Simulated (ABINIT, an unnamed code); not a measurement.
# TlBr (Pm-3m): modes at Γ and the response to a field

Which modes does TlBr (Pm-3m) have at the zone centre?

Method: DFT LDA, scalar-relativistic, plane waves, PseudoDojo norm-conserving pseudopotentials, in ABINIT 10.8.3.

This is a report of a sequence of runs, with most program output left out.

**1. Set-up**

Symmetry: Pm-3m, No. 221, cubic system. The conventional cell has a = 3.839 Å, b = 3.839 Å, c = 3.839 Å, α = 90.00°, β = 90.00°, γ = 90.00°. Nearest to Tl lie 8 Br at 3.32 Å. Nearest to Br lie 8 Tl at 3.32 Å. Farther neighbours and most contacts between anions are not listed.

**2. Relaxing the cell and atoms**

The harmonic expansion needs vanishing forces, and a free crystal bears no stress, so cell and atoms are brought to rest. Stress is more sensitive to the basis than forces are: the last 3 Ha under the cutoff are smoothed with ecutsm, and the cutoff is raised above that of the later runs.

The starting cell comes from a relaxation made beforehand in the unnamed code (LDA, PseudoDojo NC).

relax.abi reads:

```
# relaxation
ionmov 2
optcell 2
dilatmx 1.08
ntime 40
tolmxf 1.0d-05
tolvrs 1.0d-14
prtwf 0
prtden 0
chksymtnons 0

# basis, mesh and filling
ecut 34.0
ecutsm 3.0
ngkpt 6 6 6
nshiftk 1
shiftk 0.0 0.0 0.0
istwfk *1
occopt 1
nband 10
nstep 100
diemac 9.0
prtebands 0
prtgsr 0
useylm 1

# cell and atoms
acell 7.254511368 7.254511368 7.254511368
rprim 
    1.0 0.0 0.0
    0.0 1.0 0.0
    0.0 0.0 1.0
ntypat 2
znucl 81 35
natom 2
typat 1 2
xred 
    0.0 0.0 0.0
    0.5 0.5 0.5
pp_dirpath "./pseudo"
pseudos "Tl.upf, Br.upf"
```

Started as:

```sh
OMP_NUM_THREADS=1 mpirun -n 2 abinit relax.abi > relax.log
```

Little changed from the start: no atom moved by 0.005 Å and no cell edge by 0.1 %.

Numbers from this step:

```yaml
volume_per_atom: 28.29 Å³
pressure: -0.002551 GPa
```

**3. Ground state**

First-order wavefunctions inherit every error of the ground state, hence the very tight tolvrs. The mesh is shifted off Γ, since shifted meshes converge sums over the zone faster.

gs.abi reads:

```
# ground state
tolvrs 1.0d-16
prtden 1
prtwf 1

# basis, mesh and filling
ecut 27.0
ngkpt 6 6 6
nshiftk 1
shiftk 0.5 0.5 0.5
istwfk *1
occopt 1
nband 10
nstep 100
diemac 9.0
prtebands 0
prtgsr 0
useylm 1

# cell and atoms
acell 7.254511368 7.254511368 7.254511368
rprim 
    1.0 0.0 0.0
    0.0 1.0 0.0
    0.0 0.0 1.0
ntypat 2
znucl 81 35
natom 2
typat 1 2
xred 
    0.0 0.0 0.0
    0.5 0.5 0.5
pp_dirpath "./pseudo"
pseudos "Tl.upf, Br.upf"
```

Started as:

```sh
OMP_NUM_THREADS=1 mpirun -n 2 abinit gs.abi > gs.log
```

Numbers from this step:

```yaml
pressure: -0.1422 GPa
```

The cell stands at -0.14 GPa: the relaxation ran with a smoothed and higher cutoff and on another k mesh.

**4. Empty bands**

Empty bands on the ground state's density check that the gap assumed so far is there in this cell.

gap.abi reads:

```
# empty bands on the ground state's density
iscf -2
getden_filepath "gso_DEN"
tolwfr 1.0d-12
nbdbuf 2
prtwf 0

# basis, mesh and filling
ecut 27.0
ngkpt 6 6 6
nshiftk 1
shiftk 0.0 0.0 0.0
istwfk *1
occopt 1
nband 14
nstep 100
diemac 9.0
prtebands 0
prtgsr 0
useylm 1

# cell and atoms
acell 7.254511368 7.254511368 7.254511368
rprim 
    1.0 0.0 0.0
    0.0 1.0 0.0
    0.0 0.0 1.0
ntypat 2
znucl 81 35
natom 2
typat 1 2
xred 
    0.0 0.0 0.0
    0.5 0.5 0.5
pp_dirpath "./pseudo"
pseudos "Tl.upf, Br.upf"
```

Started as:

```sh
OMP_NUM_THREADS=1 mpirun -n 2 abinit gap.abi > gap.log
```

Numbers from this step:

```yaml
gap_on_the_k_mesh: 1.371 eV
```

In this cell the gap on the mesh is 1.4 eV, direct, so fixed occupations hold.

**5. Zone-centre response**

The derivative of the wavefunctions by k comes first, since the response to a field is built on it; then the field and the displacements that symmetry doesn't supply are solved at q = 0.

It reads the wavefunctions written in step 3.

dfpt_gamma.abi reads:

```
ndtset 2

# common to the responses
getwfk_filepath "gso_WFK"
kptopt 2
nqpt 1
qpt 0.0 0.0 0.0
asr 0
chneut 0

# d/dk
rfelfd1 2
rfdir1 1 1 1
iscf1 -3
tolwfr1 1.0d-20

# displacements, field
rfphon2 1
rfatpol2 1 2
rfdir2 1 1 1
rfelfd2 3
getddk2 1
tolvrs2 1.0d-10
prtwf2 0

# basis, mesh and filling
ecut 27.0
ngkpt 6 6 6
nshiftk 1
shiftk 0.5 0.5 0.5
istwfk *1
occopt 1
nband 10
nstep 100
diemac 9.0
prtebands 0
prtgsr 0
useylm 1

# cell and atoms
acell 7.254511368 7.254511368 7.254511368
rprim 
    1.0 0.0 0.0
    0.0 1.0 0.0
    0.0 0.0 1.0
ntypat 2
znucl 81 35
natom 2
typat 1 2
xred 
    0.0 0.0 0.0
    0.5 0.5 0.5
pp_dirpath "./pseudo"
pseudos "Tl.upf, Br.upf"
```

Started as:

```sh
OMP_NUM_THREADS=1 mpirun -n 2 abinit dfpt_gamma.abi > dfpt_gamma.log
```

Read from the output:

* miss of the charge sum rule: 0.001607 e
* largest acoustic frequency at the zone centre before the sum rule: 0.23 cm⁻¹
* highest optical zone-centre mode (no LO-TO term): 47.94 cm⁻¹
* lowest optical zone-centre mode: 47.94 cm⁻¹
* mean high-frequency dielectric constant: 7.125
* largest Born charge in size (third of the trace): 2.233 e

Born charge (rows field, columns displacement), before the sum rule (e), principal values of the symmetric part by kind of site:

```tsv
atom	atoms with these values	low	middle	high	mean
Tl1	1	2.23	2.23	2.23	2.23
Br2	1	-2.23	-2.23	-2.23	-2.23
```

In full for Br2:

```
-2.23  0.00  0.00
 0.00 -2.23  0.00
 0.00  0.00 -2.23
```

High-frequency dielectric tensor:

```
7.12 0.00 0.00
0.00 7.12 0.00
0.00 0.00 7.12
```

The acoustic modes at Γ come out as far as 0.2 cm⁻¹ from zero, where they should vanish, a small numerical error; the Born charges miss their sum rule by 0.0016 e, which is good.

**6. Zone-centre analysis**

anaddb reads the merged derivatives, imposes the acoustic sum rule and charge neutrality, and adds the LO-TO term along chosen directions.

anaddb.abi reads:

```
ddb_filepath "gamma_DDB"
output_file "anaddb.abo"
outdata_prefix "anaddb"
asr 1
chneut 1
enunit 2
eivec 1
nph1l 1
qph1l 0.0 0.0 0.0 1.0
dieflag 1
nph2l 3
qph2l 
    1.0 0.0 0.0 0.0
    0.0 0.0 1.0 0.0
    1.0 1.0 1.0 0.0
```

mrgddb.in reads:

```
gamma_DDB
merged
2
dfpt_gammao_DS2_DDB
gso_DDB
```

Started as:

```sh
mrgddb < mrgddb.in > mrgddb.log
OMP_NUM_THREADS=1 anaddb anaddb.abi > anaddb.log
```

Read from the output:

```yaml
mean_static_dielectric_constant: 39.94
highest_mode_moved_by_the_lo_to_term: 113.5 cm⁻¹
```

No LO-TO term; unit eigenvectors of the mass-weighted matrix, from anaddb's displacements. Modes at Γ, with each element's share of the kinetic energy:

```tsv
mode	frequency (cm⁻¹)	symmetry	Tl %	Br %
1	0.0	acoustic	72	28
2	0.0	acoustic	72	28
3	0.0	acoustic	72	28
4	47.9	T1u	28	72
5	47.9	T1u	28	72
6	47.9	T1u	28	72
```

Displacements in mode 4 (47.9 cm⁻¹), the largest set to 1:
```
Tl1  0.00  0.00  0.39
Br2  0.00  0.00 -1.00
```

Trace of the oscillator strength, degenerate modes summed. Infrared lines, with heights relative to the strongest:

```tsv
position (cm⁻¹)	lines merged	IR intensity, relative
48	3	100
```

Static dielectric tensor (ions relaxed, fixed cell):

```
39.94  0.00  0.00
 0.00 39.94  0.00
 0.00  0.00 39.94
```

The rule moves no optical mode by more than 0.1 cm⁻¹.

**7. Sum rules set otherwise (asr 0)**

Without the rule the raw error of the acoustic modes shows.

Changes to anaddb.abi since step 6:

```diff
@@ -3,4 +3,4 @@
 outdata_prefix "anaddb"
-asr 1
-chneut 1
+asr 0
+chneut 0
 enunit 2
```

mrgddb.in is that of step 6.

Numbers from this step:

| Property | Result |
| --- | --- |
| mean static dielectric constant | 39.93 |

Zone-centre frequencies as printed; negative means imaginary. Modes:

```tsv
mode	frequency (cm⁻¹)
1	0.23
2	0.23
3	0.23
4	47.94
5	47.94
6	47.94
```

**8. A second program**

The same cell goes through another code at the same cutoff. The files are of one family, but the unnamed code's library holds files of its own making for some heavy elements, so those for Tl may differ. Its k mesh is centred on Γ.

This step: DFT LDA, scalar-relativistic, plane waves, norm-conserving pseudopotentials of its library (PseudoDojo's, some remade) (unnamed code).

input.yaml reads:

```yaml
crystal:
  lattice:
    - [3.8389220922, 0.0, 0.0]
    - [0.0, 3.8389220922, 0.0]
    - [0.0, 0.0, 3.8389220922]
  atoms:
    - { symbol: Tl, position: [0.0, 0.0, 0.0] }
    - { symbol: Br, position: [0.5, 0.5, 0.5] }
kpoints:
  mp_grid: { grid: [6, 6, 6] }
hamiltonian:
  xc: lda
  pseudopotentials: { kind: nc, accuracy: standard }
scf:
  occupations: { method: fixed }
output:
  eigenvalues: true
basis:
  ecutwfc: 734.707
phonons:
  method: dfpt
  dielectric: true
  rigid_motions: translations
```

Started as:

```sh
dft run input.yaml --threads 2 --pin off --max-ram 4096MiB --backend cpu --events-out ev --progress --plain --runs-dir out
```

Wall time 33 s (2 threads); peak memory 0.51 GiB; 64 s of CPU time.

Read from the output:

* gap on the k-mesh: 1.370 eV
* sum-rule residual before enforcement: 2.47e-4 eV/Å²
* miss of the charge sum rule: 0.003295 e
* estimated error of the dielectric tensor: 0.02452
* estimated error of the Born charges: 0.01667 e
* highest optical zone-centre mode (no LO-TO term): 47.01 cm⁻¹
* lowest optical zone-centre mode: 47.01 cm⁻¹
* mean high-frequency dielectric constant: 7.161
* largest Born charge in size (third of the trace): 2.226 e
* mean static dielectric constant: 41.11
* highest mode moved by the LO-TO term: 112.6 cm⁻¹

Transverse modes. Infrared lines, with heights relative to the strongest:

```tsv
position (cm⁻¹)	label	IR intensity ((D/Å)²/amu), degenerate modes summed, relative
47	T1u	100
```

The log warns that the force constants on this k mesh are to be taken as unconverged.

**9. The two compared: ABINIT PseudoDojo and the unnamed code, library NC**

Numbers from this step:

```yaml
root_mean_square_difference: 0.93 cm⁻¹
largest_difference: 0.93 cm⁻¹
```

Frequencies side by side, by row:

```tsv
q (reciprocal lattice)	mode	ABINIT PseudoDojo (cm⁻¹)	unnamed code, library NC (cm⁻¹)
0 0 0	1	0	0
0 0 0	2	0	0
0 0 0	3	0	0
0 0 0	4	47.94	47.01
0 0 0	5	47.94	47.01
0 0 0	6	47.94	47.01
```

The two runs side by side. Further quantities:

```tsv
quantity	ABINIT PseudoDojo	unnamed code, library NC
mean ε∞	7.125	7.161
largest Born charge in size (e; the first before, the second after the charge sum rule)	2.233	2.226
summed IR intensity ((D/Å)²/amu)	6.002	5.97
```

At the zone centre the largest difference (acoustic modes at Γ apart) is 2 % of the highest mode.

**10. Results**

```
space group after relaxation                                           : Pm-3m
volume per atom                                                        : 28.3 Å³
highest optical zone-centre mode (no LO-TO term)                       : 47.9 cm⁻¹
highest mode moved by the LO-TO term                                   : 113.5 cm⁻¹
mean high-frequency dielectric constant                                : 7.12
largest Born charge in size (third of the trace)                       : 2.23 e
mean static dielectric constant                                        : 39.9
imaginary optical modes at the zone centre (no q mesh in this session) : none
largest difference from the unnamed code, library NC                             : 0.93 cm⁻¹
```

In words: At the LDA level the optical modes of TlBr (Pm-3m) at the zone centre (no LO-TO term) lie at 48 cm⁻¹. Along the directions run, the highest mode that the macroscopic field moves lies at 114 cm⁻¹. Lattice motion raises the mean dielectric constant from 7.125 to 39.94. The Born charge of Tl is 2.233 e against a formal charge of +1: displacements drive charge along the bonds, a mark of mixed ionic and covalent bonding and of large LO-TO splittings. The Lyddane-Sachs-Teller relation holds: (ωLO/ωTO)² is 5.61 and ε₀/ε∞ is 5.61. ABINIT PseudoDojo and the unnamed code, library NC agree to 0.93 cm⁻¹ (2 % of the highest mode compared) on all solved modes but the acoustic ones at Γ, without the LO-TO term. These are harmonic frequencies at zero temperature: anharmonic shifts and linewidths and thermal expansion are left out. Spin-orbit coupling is left out, which can matter for the heavy elements here. The unnamed code warns that the cutoff lies 13 % under the one recommended for these files; agreement at one cutoff is not convergence. The unnamed code's log warns that force constants on this k mesh are to be taken as unconverged.

[Host names and launcher messages were left out of these logs when they were recorded.]

[Logs are printed without paths, hosts, clocks, repeated set-up lines and the standing remarks that a program may print on its own settings, such as how far it seeks lower states.]

[Hosts, paths, dates, database ids (printed as entryN), source tags and the programs' standing remarks are cut or masked in the printed files.]
